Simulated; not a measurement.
# V_O (site 2) in K2MoO4 (C2/m): charge-transition levels and formation energies, part 2 of 2

Charge states of V_O (site 2) in K2MoO4 (C2/m), set against the band edges. Model: a cell of 56 host atoms with 1 O taken out.

Place-levels on PBEsol runs: charge-transition levels and formation energies with image-charge correction and potential alignment at the atomic sites.

So far. Step 3 (Levels against the band edges, PBEsol): Under PBEsol the gap is 4.33 eV, (+2/+1) 2.99, (+1/0) 2.09, (0/−1) 4.33 (with band filling) eV; the steps are inverted, so the lowest state changes at (+2/0) 2.54 eV.

### 4. The same at the relaxations' own k-points

The relaxations' own energies give the levels at their sampling, for comparison.

File levels.relax_mesh.yaml:

```yaml
host:
  run: host.relax.run
  levels_from: { run: edges.relax.run }
states: [qm1_M1.relax.run, q0.relax.run, qp1_M1.relax.run, qp2.relax.run]
chemical_potentials:
  O:
    energy: -558.282649
    dataset: "<sha256 of the dataset>"
```

On the command line:

```sh
dft place-levels levels.relax_mesh.yaml -- --threads 4 --pin off --max-ram 7536MiB
```

Numbers of over 12 decimals in the logs are rounded to 6 here.

Log:

```text
[...]
formation energy of charge +2: -0.037 eV with the Fermi level at the valence edge
formation energy of charge +1: +2.958 eV with the Fermi level at the valence edge
formation energy of charge 0: +5.039 eV with the Fermi level at the valence edge
formation energy of charge -1: +9.367 eV with the Fermi level at the valence edge
  edges by pbesol of host.levels_from (edges.relax.run), its mesh sampled to repeats of 29.99 Å (the valence edge +0.137 eV and the conduction edge -0.066 eV from those of the host's own run), gap 4.328 eV; the host is sampled to repeats of 9.64 Å
[... the lines on each state left out ...]
```

Elapsed: 0.18 s, on 4 threads of Arm Neoverse V1, shared host.

Levels between neighbouring charges, in eV above the valence top:

```
                        gap (eV)  (+2/+1)  (+1/0)  (0/−1)
one point at (¼, ¼, ¼)      4.33     3.00    2.08    4.33
  a 2×2×2 shifted mesh      4.33     2.99    2.09    4.33
```

Going from one point at (¼, ¼, ¼) to a 2×2×2 shifted mesh moves the levels that carry no band-filling term by up to 0.00 eV and formation energies against the elements by up to 0.00 eV; band-filling terms, which differ between samplings, are in these energies.

### 5. Placing the levels, r2SCAN

r2SCAN on the same structure is run to see how far the result rests on the functional, though not on the errors that semilocal functionals share; the sampling changes too, to one point at (¼, ¼, ¼), so differences hold both changes.

File qm1_M1.r2scan/input.yaml:

```yaml
crystal:
  checkpoint: "../qm1_M1.relax.run"
  host: checkpoint
total_charge: -1
basis:
  ecutwfc: 500
  xc_grid: 2
hamiltonian:
  xc: r2scan
kpoints:
  mp_grid: { grid: [1, 1, 1], shift: [0.25, 0.25, 0.25] }
magnetization:
  spin_polarized: true
  initial_magnetization: 1
  spin_locking: { lock_magnetization: hard }
scf:
  occupations: { method: fermi_dirac, width: 0.01 }
  max_iter: 60
output:
  forces: true
  eigenvalues: true
  charged_corrections:
    epsilon: [2.71, 2.75, 2.72]
    static_epsilon: [[6.43, 0.0, -0.24], [0.0, 13.84, 0.0], [-0.24, 0.0, 5.46]]
    defect_position: [0.636566, 0.724673, 0.363434]
  eigenstates: { localisation: true }
  populations: true
  efg: {}
checkpoint:
  write: "../qm1_M1.r2scan.run"
  compress: false
  write_wavefunctions: false
  write_every: 100000
```

Run time: 4.3 min. Hardware: 4 threads; peak memory 4.1 GiB.

File levels.r2scan.yaml:

```yaml
host:
  run: host.r2scan.run
  levels_from: { run: edges.r2scan.run }
states: [qm1_M1.r2scan.run, q0.r2scan.run, qp1_M1.r2scan.run, qp2.r2scan.run]
geometry_from:
  qm1_M1.r2scan.run: qm1_M1.relax.run
  q0.r2scan.run: q0.relax.run
  qp1_M1.r2scan.run: qp1_M1.relax.run
  qp2.r2scan.run: qp2.relax.run
  host.r2scan.run: host.relax.run
chemical_potentials:
  O:
    energy: -565.983079
    dataset: "<sha256 of the dataset>"
```

On the command line:

```sh
dft place-levels levels.r2scan.yaml -- --threads 4 --pin off --max-ram 7536MiB
```

Log:

```text
[...]
formation energy of charge +2: -0.212 eV with the Fermi level at the valence edge
formation energy of charge +1: +2.727 eV with the Fermi level at the valence edge
formation energy of charge 0: +5.140 eV with the Fermi level at the valence edge
formation energy of charge -1: +9.953 eV with the Fermi level at the valence edge
  edges by r2scan of host.levels_from (edges.r2scan.run), its mesh sampled to repeats of 29.99 Å (the valence edge +0.136 eV and the conduction edge -0.057 eV from those of the host's own run), gap 4.761 eV; the host is sampled to repeats of 9.64 Å
[... the lines on each state left out ...]
```

The job ended after 0.31 s (4 threads).

Under r2SCAN the gap is 4.76 eV, (+2/+1) 2.94, (+1/0) 2.41, (0/−1) 4.81 (outside the gap) (with band filling) eV; the steps are inverted, so the lowest state changes at (+2/0) 2.68 eV.

### 6. Another choice

The levels are placed again with one choice changed, to see how much they rest on it.

levels.try0.yaml is levels.point.yaml with these lines changed:

```diff
-static_epsilon:
-  - [6.43, 0.0, -0.24]
-  - [0.0, 13.84, 0.0]
-  - [-0.24, 0.0, 5.46]
+static_epsilon: [2.71, 2.75, 2.72]
```

On the command line:

```sh
dft place-levels levels.try0.yaml -- --threads 4 --pin off --max-ram 7536MiB
```

Log:

```text
[...]
formation energy of charge +2: +1.227 eV with the Fermi level at the valence edge
formation energy of charge +1: +3.274 eV with the Fermi level at the valence edge
formation energy of charge 0: +5.040 eV with the Fermi level at the valence edge
formation energy of charge -1: +9.368 eV with the Fermi level at the valence edge
vertical -1 to 0: no energy, since no alignment is typed
vertical +1 to 0: no energy, since no alignment is typed
vertical +2 to 0: no energy, since no alignment is typed
[...]
[... the lines on each state left out ...]
```

It took 0.53 s on 4 threads of Arm Neoverse V1, shared host.

The change: the electronic dielectric constant for relaxed ions.

Levels in eV above the valence top; the changed ones are not the defect's:

```
           gap (eV)  (+2/+1)  (+1/0)  (0/−1)
  changed      4.33     2.05    1.77    4.33
as set up      4.33     2.99    2.09    4.33
```

The largest shift is 0.94 eV, band-filling terms included.

### 7. Side by side

Levels between neighbouring charges, in eV above each run's own valence top:

```
                                        gap (eV)  (+2/+1)  (+1/0)  (0/−1)  CPU time a state at this stage (restarts are quicker than cold starts)
            PBEsol, 2×2×2 shifted mesh      4.33     2.99    2.09    4.33                                                                 9.4 min
r2SCAN on PBEsol structures, (¼, ¼, ¼)      4.76     2.94    2.41    4.81                                                                 7.9 min
```

### 8. Results

```yaml
gap_of_the_host: 4.33 eV (PBEsol)
level_plus_2_plus_1: 2.99 eV above the valence top, not a change between lowest states
level_plus_1_over_0: 2.09 eV above the valence top, not a change between lowest states
level_0_minus_1: 4.33 eV above the valence top, at the conduction bottom (4.49 eV above the valence top without the band-filling term)
level_plus_2_over_0: 2.54 eV above the valence top
lowest_of_the_charges_placed_just_above_the_valence_top_0p02_ev: +2
lowest_of_the_charges_placed_just_below_the_conduction_bottom_0p02_ev: 0
lowest_formation_energy_at_mid_gap_of_the_charges_run_elemental_references: 4.29 eV
```

In words: Of the charges placed (−1, 0, +1 and +2), the lowest changes at 2.54 eV (+2/0) above the valence top, in a gap of 4.33 eV. (+2/0) passes over charge +1, which lies 0.45 eV above the two there; a lower structure or spin state of it, if missed, would change that. Charges above +2 were not placed, so these runs say nothing of levels that involve them. States placed: +2 at 0 μB; +1 at 1 μB; 0 at 0 μB; −1 at 1 μB. Other spin states or structures, where not listed, weren't placed. The program finds carriers beyond a band edge of the host and adds a band-filling term at charge −1 (-0.17 eV); steps to such a charge show no bound level, and a defect level inside a band would be read the same way. Going from one point at (¼, ¼, ¼) to a 2×2×2 shifted mesh moves the levels that carry no band-filling term by up to 0.00 eV and formation energies against the elements by up to 0.00 eV; band-filling terms, which differ between samplings, are in these energies. The program doubts the alignment of potentials for at least one state, a sign that the cell is small. Keep in mind: PBEsol makes the gap too small and tends to spread out bound carriers; where a gas molecule sets a chemical potential or the host's formation energy, its binding is uncorrected.

[Logs are printed without paths, hosts, clocks, repeated set-up lines and the standing remarks that a program may print on its own settings, such as how far it seeks lower states.]

[Hosts, paths, dates, database ids (printed as entryN), source tags and the programs' standing remarks are cut or masked in the printed files.]

[Where a table of states has a column of steps, it counts the stored structures, which are thinned; the runs took as many ionic steps or more.]

[A defect's name tells the site on which it was built; relaxed atoms can leave that site.]

[For some hosts the program warned that the k-mesh of the response run may be too coarse for force constants and the static dielectric constant; such warnings are not shown here.]
